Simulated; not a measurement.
## SnO2 (P4_2/mnm): Bi_Sn, q = −1

Wanted: the geometry of Bi_Sn at charge −1 in SnO2 (P4_2/mnm), and the states that it brings. We take a cell of 72 host atoms with 1 Sn taken out and 1 Bi put in.

Main program and level: unnamed code; plane-wave PAW DFT, r2SCAN; relaxation and single points of a defect supercell at fixed charge in a uniform background.

## 1. The starting structure

The cell holds 72 atoms: 23 Sn, 48 O and 1 Bi. Cell: a = 9.516 Å, b = 9.516 Å, c = 9.602 Å, α = 90.0°, β = 90.0°, γ = 90.0°. It derives from SnO2 (space group P4_2/mnm). Nearest the centre at fractional (0.500, 0.500, 0.667): Bi68 at 0.00 Å, O71 at 2.06 Å, O18 at 2.06 Å, O28 at 2.07 Å, O45 at 2.07 Å, O34 at 2.07 Å, O51 at 2.07 Å, Sn62 at 3.20 Å. The cell carries charge −1.

As a file:

```xyz
72
Lattice="9.5155 0.0000 0.0000 0.0000 9.5155 0.0000 0.0000 0.0000 9.6020" Properties=species:S:1:pos:R:3 pbc="T T T"
Sn    2.3789    2.3789    1.6003
Sn    0.0000    0.0000    0.0000
O     0.9233    3.8345    1.6003
O     3.8345    0.9233    1.6003
O     1.4556    1.4556    0.0000
O     3.3022    3.3022    0.0000
Sn    2.3789    2.3789    4.8010
Sn    0.0000    0.0000    3.2007
O     0.9233    3.8345    4.8010
O     3.8345    0.9233    4.8010
O     1.4556    1.4556    3.2007
O     3.3022    3.3022    3.2007
Sn    2.3789    2.3789    8.0017
Sn    0.0000    0.0000    6.4014
O     0.9233    3.8345    8.0017
O     3.8345    0.9233    8.0017
O     1.4556    1.4556    6.4014
O     3.3022    3.3022    6.4014
Sn    2.3789    7.1366    1.6003
Sn    0.0000    4.7578    0.0000
O     0.9233    8.5922    1.6003
O     3.8345    5.6810    1.6003
O     1.4556    6.2134    0.0000
O     3.3022    8.0599    0.0000
Sn    2.3789    7.1366    4.8010
Sn    0.0000    4.7578    3.2007
O     0.9233    8.5922    4.8010
O     3.8345    5.6810    4.8010
O     1.4556    6.2134    3.2007
O     3.3022    8.0599    3.2007
Sn    2.3789    7.1366    8.0017
Sn    0.0000    4.7578    6.4014
O     0.9233    8.5922    8.0017
O     3.8345    5.6810    8.0017
O     1.4556    6.2134    6.4014
O     3.3022    8.0599    6.4014
Sn    7.1366    2.3789    1.6003
Sn    4.7578    0.0000    0.0000
O     5.6810    3.8345    1.6003
O     8.5922    0.9233    1.6003
O     6.2134    1.4556    0.0000
O     8.0599    3.3022    0.0000
Sn    7.1366    2.3789    4.8010
Sn    4.7578    0.0000    3.2007
O     5.6810    3.8345    4.8010
O     8.5922    0.9233    4.8010
O     6.2134    1.4556    3.2007
O     8.0599    3.3022    3.2007
Sn    7.1366    2.3789    8.0017
Sn    4.7578    0.0000    6.4014
O     5.6810    3.8345    8.0017
O     8.5922    0.9233    8.0017
O     6.2134    1.4556    6.4014
O     8.0599    3.3022    6.4014
Sn    7.1366    7.1366    1.6003
Sn    4.7578    4.7578    0.0000
O     5.6810    8.5922    1.6003
O     8.5922    5.6810    1.6003
O     6.2134    6.2134    0.0000
O     8.0599    8.0599    0.0000
Sn    7.1366    7.1366    4.8010
Sn    4.7578    4.7578    3.2007
O     5.6810    8.5922    4.8010
O     8.5922    5.6810    4.8010
O     6.2134    6.2134    3.2007
O     8.0599    8.0599    3.2007
Sn    7.1366    7.1366    8.0017
Bi    4.7578    4.7578    6.4014
O     5.6810    8.5922    8.0017
O     8.5922    5.6810    8.0017
O     6.2134    6.2134    6.4014
O     8.0599    8.0599    6.4014
```

Known beforehand: the electronic dielectric constant, (4.60, 4.60, 4.91), and the static one, (13.48, 13.48, 10.42), from a response run on this crystal (DFPT, PBEsol) at that run's own cell.

The cell's shortest repeat is 9.5 Å.

## 2. Relaxation, r2SCAN

Random displacements of about 0.05 Å break the site symmetry at the start, so that the relaxation can reach a distorted minimum if there is one. Forces are taken at one point at (¼, ¼, ¼). The cell holds 1 electron more than the neutral one, with a uniform background that keeps it neutral on the whole.

Input file qm1.relax/input.yaml:

```yaml
crystal:
  lattice:
    - [4.75775154, 0.0, 0.0]
    - [0.0, 4.75775154, 0.0]
    - [0.0, 0.0, 3.20068146]
  atoms:
    - { symbol: Sn, position: [0.5, 0.5, 0.5] }
    - { symbol: Sn, position: [0.0, 0.0, 0.0] }
    - { symbol: O, position: [0.19405723, 0.80594277, 0.5] }
    - { symbol: O, position: [0.80594277, 0.19405723, 0.5] }
    - { symbol: O, position: [0.30594277, 0.30594277, 0.0] }
    - { symbol: O, position: [0.69405723, 0.69405723, 0.0] }
  supercell: [2, 2, 3]
  defects: [{ substitution: { at: 67, symbol: Bi } }]
total_charge: -1
basis:
  ecutwfc: 500
  xc_grid: 2
hamiltonian:
  xc: r2scan
  pseudopotentials: { kind: paw, paw: { folder: soft_1 } }
kpoints:
  mp_grid: { grid: [1, 1, 1], shift: [0.25, 0.25, 0.25] }
scf:
  occupations: { method: fixed }
  max_iter: 80
output:
  forces: true
  charged_corrections: { epsilon: [4.6, 4.6, 4.91], static_epsilon: [13.48, 13.48, 10.42] }
relax:
  f_tol: 0.02
  max_steps: 80
  random_displacement: { amplitude: 0.05, seed: 4189 }
checkpoint:
  write: "../qm1.relax.run"
  compress: false
  write_wavefunctions: true
  write_every: 100000
```

Command:

```bash
> dft run input.yaml --threads 4 --pin off --max-ram 15073MiB --backend cpu --events-out ev --progress --plain --runs-dir out
```

Numbers of over 12 decimals in the logs are rounded to 6 here.

What it wrote:

```text
[... repeated set-up lines and file paths are left out, and long positions are rounded to six places ...]
Engine: dft, aarch64-unknown-linux-gnu
Pseudopotentials: kind: paw
Pseudopotential: Sn, paw, valence charge 14, recommended cutoff 500 eV (meta_gga), soft_1/Sn.paw
Pseudopotential: O, paw, valence charge 6, recommended cutoff 500 eV (meta_gga), soft_1/O.paw
Pseudopotential: Bi, paw, valence charge 15, recommended cutoff 500 eV (meta_gga), soft_1/Bi.paw
Functional definition: r2SCAN
  parameter k0 = 0.174
  parameter k1 = 0.065
  parameter a1 = 4.9479
  exchange = r2scan_x(k0 = k0, k1 = k1, a1 = a1)
  correlation = r2scan_c
Crystal: 72 atoms, lattice volume = 869.415 Å³
Basis set: ecut = 500 eV, 22119 PW (Γ), exchange–correlation on 144×144×144 points (8 copies of the dense FFT grid, shifted against one another)
Bands: 385, of which v1, the nominal top of the filled ones, is band 313 counted from 1 (312 counted from 0)
Symmetry: 1 space group operations
k-points: 1
Non-local potential: Sn, projectors of the file, l = 0: 2, l = 1: 2, l = 2: 2, l = 3: 1
Non-local potential: O, projectors of the file, l = 0: 2, l = 1: 2, l = 2: 1
Non-local potential: Bi, projectors of the file, l = 0: 2, l = 1: 2, l = 2: 2, l = 3: 1
PAW form: soft (Blöchl's): semilocal exchange-correlation on the pseudo side does not see the compensation charge
PAW frozen core: Sn, regenerated for the run's functional (the file was generated under x = pbe(κ = 0.804, μ = 0.219515), c = pbe(β = 0.066725))
PAW frozen core: O, regenerated for the run's functional (the file was generated under x = pbe(κ = 0.804, μ = 0.219515), c = pbe(β = 0.066725))
PAW frozen core: Bi, regenerated for the run's functional (the file was generated under x = pbe(κ = 0.804, μ = 0.219515), c = pbe(β = 0.066725))
PAW one-centre angular grid: Sn, 590 points (default); XC on 160 Gauss nodes
PAW one-centre angular grid: O, 302 points (default); XC on 160 Gauss nodes
PAW one-centre angular grid: Bi, 590 points (default); XC on 160 Gauss nodes
Initial density: superposition of atomic densities (chi_scale 0.1, normalization cell, long waves kept (reshape's long-wave potential 0.06 eV rms))
Initial wavefunctions: pseudopotential atomic-orbital guess
Functional: x = r2scan, c = r2scan; τ floored in thin density (d = 2e-4 eV/Å³)
SCF iter   1: F=—  HF=-178590.226868 eV  |F-HF|=—  |Δ(HF+E_count)|=         —  Δρ=8.05e-2  dr2=4.56e1  dr2_τ=6.27e0  ethr=3.10e-3  ⟨swp⟩=4.0  Hψ=1250  notcnv=0  defer=70
preconditioner: auto → Resta (q_TF=auto, 2.583 Å⁻¹)  ε∞=3.2  [insulator: Δε(μ)=1.019 eV  Ē_g=21.103 eV  n_scr=250 (ndim 8)  ℏωp=31.5 eV  f_vac=0.000  ε∞_Penn≈3.2]
SCF iter   2: F=—  HF=-178586.546076 eV  |F-HF|=—  |Δ(HF+E_count)|=    3.68e0  Δρ=3.97e-2  dr2=7.37e0  dr2_τ=7.55e-1  ethr=3.10e-3  ⟨swp⟩=2.0  Hψ=614  notcnv=0  defer=68
SCF iter   3: F=—  HF=-178588.157838 eV  |F-HF|=—  |Δ(HF+E_count)|=    1.61e0  Δρ=1.31e-2  dr2=1.15e0  dr2_τ=8.72e-2  ethr=1.18e-3  ⟨swp⟩=3.0  Hψ=632  notcnv=0  defer=70
SCF iter   4: F=—  HF=-178588.282327 eV  |F-HF|=—  |Δ(HF+E_count)|=   1.24e-1  Δρ=2.59e-3  dr2=3.17e-2  dr2_τ=4.93e-3  ethr=1.84e-4  ⟨swp⟩=2.0  Hψ=507  notcnv=0  defer=70
SCF iter   5: F=—  HF=-178588.295945 eV  |F-HF|=—  |Δ(HF+E_count)|=   1.36e-2  Δρ=1.00e-3  dr2=7.33e-3  dr2_τ=7.86e-4  ethr=5.07e-6  ⟨swp⟩=2.0  Hψ=508  notcnv=0  defer=70
SCF iter   6: F=—  HF=-178588.297193 eV  |F-HF|=—  |Δ(HF+E_count)|=   1.25e-3  Δρ=4.56e-4  dr2=1.88e-3  dr2_τ=1.45e-4  ethr=1.17e-6  ⟨swp⟩=2.0  Hψ=579  notcnv=0  defer=70
SCF iter   7: F=—  HF=-178588.297292 eV  |F-HF|=—  |Δ(HF+E_count)|=   9.84e-5  Δρ=1.91e-4  dr2=2.37e-4  dr2_τ=1.97e-5  ethr=3.01e-7  ⟨swp⟩=2.0  Hψ=462  notcnv=0  defer=70
SCF iter   8: F=—  HF=-178588.297282 eV  |F-HF|=—  |Δ(HF+E_count)|=   9.13e-6  Δρ=4.10e-5  dr2=1.08e-5  dr2_τ=9.45e-7  ethr=3.79e-8  ⟨swp⟩=2.0  Hψ=468  notcnv=0  defer=70
SCF iter   9: F=-178588.297285 eV  HF=-178588.297285 eV  |F-HF|=2.90e-7  |Δ(HF+E_count)|=   2.82e-6  Δρ=1.20e-5  dr2=1.00e-6  dr2_τ=1.11e-7  ethr=1.60e-9  ⟨swp⟩=4.0  Hψ=1160  notcnv=0
SCF 1 converged in 9 iterations: F = -178588.297285 eV  dr2 = 1.00e-6
  greatest PAW one-centre occupation: 0.996 electrons in one spin orbital (limit 2), on the Sn atom at site 0 (counted from 0), in its partial waves of l = 2
relax step   1: F+E_penalty+E_count = -178588.29728498 eV  Δ(F+E_penalty+E_count) = +0.000e0 eV  max|allowed force component| = 2.566e0 eV/Å  Δτ_max = 0.0000 Å  (9 SCF iters, dr2 threshold 1.00e-5 eV, accepted)
[... the SCF cycles and remarks between the steps are left out from here to the last step ...]
relax step   2: F+E_penalty+E_count = -178590.81254784 eV  Δ(F+E_penalty+E_count) = -2.515e0 eV  max|allowed force component| = 1.499e0 eV/Å  Δτ_max = 0.1660 Å  (7 SCF iters, dr2 threshold 1.00e-4 eV, accepted)
relax step   3: F+E_penalty+E_count = -178591.35930571 eV  Δ(F+E_penalty+E_count) = -5.468e-1 eV  max|allowed force component| = 5.058e-1 eV/Å  Δτ_max = 0.0682 Å  (6 SCF iters, dr2 threshold 1.00e-4 eV, accepted)
relax step   4: F+E_penalty+E_count = -178591.41741067 eV  Δ(F+E_penalty+E_count) = -5.810e-2 eV  max|allowed force component| = 1.397e-1 eV/Å  Δτ_max = 0.0434 Å  (5 SCF iters, dr2 threshold 2.91e-5 eV, accepted)
relax step   5: F+E_penalty+E_count = -178591.42046447 eV  Δ(F+E_penalty+E_count) = -3.054e-3 eV  max|allowed force component| = 1.535e-2 eV/Å  Δτ_max = 0.0095 Å  (5 SCF iters, dr2 threshold 1.49e-6 eV, accepted)
iter 1 solved again at ethr=1.09e-10 eV; its pass at ethr=3.10e-3 eV (dr2=6.82e-7 eV) is discarded
SCF iter   1: F=—  HF=-178591.420464 eV  |F-HF|=—  |Δ(HF+E_count)|=         —  Δρ=1.09e-5  dr2=6.83e-7  dr2_τ=8.22e-8  ethr=1.09e-10  ⟨swp⟩=1.0  Hψ=965  notcnv=0  defer=68
SCF iter   2: F=—  HF=-178591.420464 eV  |F-HF|=—  |Δ(HF+E_count)|=   1.78e-7  Δρ=5.97e-6  dr2=2.15e-7  dr2_τ=2.03e-8  ethr=1.09e-10  ⟨swp⟩=2.0  Hψ=466  notcnv=0  defer=68
SCF iter   3: F=-178591.420465 eV  HF=-178591.420465 eV  |F-HF|=7.16e-9  |Δ(HF+E_count)|=   1.58e-7  Δρ=2.91e-6  dr2=5.85e-8  dr2_τ=6.89e-9  ethr=1.60e-11  ⟨swp⟩=4.0  Hψ=1160  notcnv=0
SCF 6 converged in 3 iterations: F = -178591.420465 eV  dr2 = 5.85e-8
relax step   6: F+E_penalty+E_count = -178591.42046465 eV  Δ(F+E_penalty+E_count) = -1.810e-7 eV  max|allowed force component| = 1.529e-2 eV/Å  Δτ_max = 0.0000 Å  (3 SCF iters, accepted)
NSCF: frozen V_eff on 1 k-points
the band table was solved once a step of the walk had ended and its energy, with any forces and stress, was formed, with the checks that follow a solve (1671 applications of the Hamiltonian). They found nothing against the state; [...]
iter 1 solved again at ethr=9.34e-12 eV; its pass at ethr=3.10e-3 eV (dr2=5.85e-8 eV) is discarded
SCF iter   1: F=—  HF=-178591.420465 eV  |F-HF|=—  |Δ(HF+E_count)|=         —  Δρ=2.91e-6  dr2=5.85e-8  dr2_τ=6.88e-9  ethr=9.34e-12  ⟨swp⟩=1.0  Hψ=1069  notcnv=0
SCF iter   2: F=-178591.420465 eV  HF=-178591.420465 eV  |F-HF|=1.09e-8  |Δ(HF+E_count)|=   1.36e-8  Δρ=1.52e-6  dr2=1.72e-8  dr2_τ=1.60e-9  ethr=9.34e-12  ⟨swp⟩=4.0  Hψ=963  notcnv=0
SCF 7 converged in 2 iterations: F = -178591.420465 eV  dr2 = 1.72e-8
NSCF: frozen V_eff on 1 k-points
the band table was solved once a step of the walk had ended and its energy, with any forces and stress, was formed, with the checks that follow a solve (1224 applications of the Hamiltonian). They found nothing against the state; [...]
SCF converged after 2 iterations
Free energy (F): -178591.420465 eV
Harris-Foulkes:  -178591.420465 eV  (|F-HF|=1.09e-8)
Internal energy: -178591.420465 eV  (E = F + TS)
E sigma→0 (E₀):  -178591.420465 eV
Fermi energy:    10.448582 eV
--- Per-component energies (eV) ---
  E_band       = -1862.081553
  E_kinetic    = 12374.106536
  E_local      = -38490.578227  (includes V_loc(G=0)·N_el)
  E_nonlocal   = 6248.235548
  E_hartree    = 17436.795895
  E_xc         = -6200.468497
  E_vxc        = -6995.302406  (∫ρ·V_xc dr)
  E_paw        = -119811.377753  (= ΣΔE_a)
  E_vpaw       = -10310.725972  (= ΣTr[D̂ρ^β])
  E_aug_tail   = 0.015088  (compensation charges beyond the density's cutoff)
  E_vtau       = 438.575949  (kinetic-family band-sum trace: ∫τ·v_τ [+ j·A + Jᵃ·Aᵃ] dr)
  E_ewald      = -50164.403630
  E_core_change = 16.254575  (= ΣΔE_core)
  E_smearing   = -0.000000  (= −TS)
  E_closure    = -0.000000  (closes the sum)
  E_deformation_potential = -17.741396  (in the stress; not in F)
  Σ components = -178591.420465   (vs F -178591.420465, Δ=0.00e0)
--- Forces (eV/Å), atoms counted from 1 ---
  atom   1  Sn    -0.00042088    -0.00070694     0.00092017
  atom   2  Sn    -0.00287946     0.00381281     0.01529914
  [... 15 atoms left out ...]
  atom  18  O      0.00324953    -0.00023160     0.00257949
  [... 9 atoms left out ...]
  atom  28  O     -0.00746588     0.00869957    -0.00333315
  [... 5 atoms left out ...]
  atom  34  O     -0.00938289     0.00688857     0.00415219
  [... 10 atoms left out ...]
  atom  45  O      0.00733651    -0.00707910    -0.00013296
  [... 5 atoms left out ...]
  atom  51  O      0.00588791    -0.00800584     0.00085402
  [... 1 atom left out ...]
  atom  53  O      0.00334799    -0.00166025     0.00011926
  [... 2 atoms left out ...]
  atom  56  Sn     0.00471340    -0.00281358     0.00493665
  [... 5 atoms left out ...]
  atom  62  Sn     0.00337057    -0.00382876    -0.00519493
  [... 5 atoms left out ...]
  atom  68  Bi     0.00532235    -0.00281208    -0.00144453
  [... 2 atoms left out ...]
  atom  71  O     -0.00301294    -0.00372060    -0.00192888
  [... 1 atom left out ...]
  max |Σ_I F_I| component: 3.46e-4 eV/Å
--- Charged-cell corrections in eV (Makov–Payne, q = -1.000 e, ε = [13.480, 13.480, 10.420]) ---
  F (periodic)     = -178591.420465  (uncorrected; the corrections below are reported, never added to it)
  E_corr1          = +0.171879  (monopole, q²α_M/2ε̄L, of the cell on which ε is isotropic)
  F Makov-Payne    = -178591.248585  (F + E_corr1; no measured alignment; for a localised charge, not one spread in a band: unchecked)
  no potential alignment in this run, which stands beside a crystal: run the host's input off dft write-host-input, and read the two finished runs by dft place-levels (neither reads a slab, a wire or a sheet, whose cell leaves a vacuum)
--- Band table (eV) ---
  k-point 0: bands = ["-12.6990", "-12.6755", "-12.6269", "-12.6194", [... 377 left out ...] "21.0212", "21.0951", "21.1451", "21.1703"]
--- Relaxed structure (6 steps of the walk, 6 accepted, 0 SCFs on fresh bases) ---
  F+E_penalty+E_count = -178591.42046465 eV   max|allowed force component| = 1.529e-2 eV/Å
  atoms:
    - { symbol: Sn, position: [0.251131, 0.251500, 0.166793] }
    - { symbol: Sn, position: [2.952475355653134e-5, 0.000357, 0.000936] }
    [... 15 atoms left out ...]
    - { symbol: O, position: [0.334656, 0.335241, 0.666828] }
    [... 9 atoms left out ...]
    - { symbol: O, position: [0.396645, 0.604315, 0.480678] }
    [... 5 atoms left out ...]
    - { symbol: O, position: [0.396194, 0.603865, 0.852657] }
    [... 10 atoms left out ...]
    - { symbol: O, position: [0.603877, 0.396976, 0.480690] }
    [... 5 atoms left out ...]
    - { symbol: O, position: [0.603408, 0.396503, 0.852647] }
    [... 1 atom left out ...]
    - { symbol: O, position: [0.652065, 0.155052, 0.666650] }
    [... 2 atoms left out ...]
    - { symbol: Sn, position: [0.499976, 0.500351, 0.003513] }
    [... 5 atoms left out ...]
    - { symbol: Sn, position: [0.500060, 0.500434, 0.329829] }
    [... 5 atoms left out ...]
    - { symbol: Bi, position: [0.499960, 0.500428, 0.666677] }
    [... 2 atoms left out ...]
    - { symbol: O, position: [0.665276, 0.665627, 0.666492] }
    [... 1 atom left out ...]
```

The job ended after 3.1 min (4 threads of Arm Neoverse V1, shared host; peak memory 2.8 GiB).

The steps of the relaxation:

```tsv
step	energy less that of the first step (eV)	largest force component (eV/Å)
1	0.0000	2.5657
2	-2.5153	1.4988
3	-3.0620	0.5058
4	-3.1201	0.1397
5	-3.1232	0.0154
6	-3.1232	0.0153
```

The atoms that moved most (Å, from the sites as typed, ahead of the random displacement, the mean shift of all atoms taken out):

```tsv
atom	dx	dy	dz	length
O34	-0.065	0.061	0.186	0.206
O28	-0.060	0.066	-0.185	0.206
O51	0.061	-0.065	0.185	0.206
O45	0.065	-0.061	-0.185	0.206
O71	0.117	0.117	-0.002	0.165
O18	-0.118	-0.116	0.002	0.165
O24	-0.040	0.057	0.022	0.073
O47	0.040	-0.057	-0.022	0.073
```

The largest force component ends at 0.0153 eV/Å, within the tolerance of 0.02 eV/Å. The energy fell by 3.12 eV, counted from the randomly displaced start.

Neighbours of Bi68 at the end:

```tsv
atom	distance (Å)
O18	2.224
O71	2.224
O34	2.266
O28	2.266
O51	2.266
O45	2.266
Sn56	3.234
Sn62	3.234
```

(Continued in part 2 of 2.)

[Logs are printed without paths, hosts, clocks, repeated set-up lines and the standing remarks that a program may print on its own settings, such as how far it seeks lower states.]

[Hosts, paths, dates, database ids (printed as entryN), source tags and the programs' standing remarks are cut or masked in the printed files.]

[A defect's name tells the site on which it was built; relaxed atoms can leave that site.]

[For some hosts the program warned that the k-mesh of the response run may be too coarse for force constants and the static dielectric constant; such warnings are not shown here.]
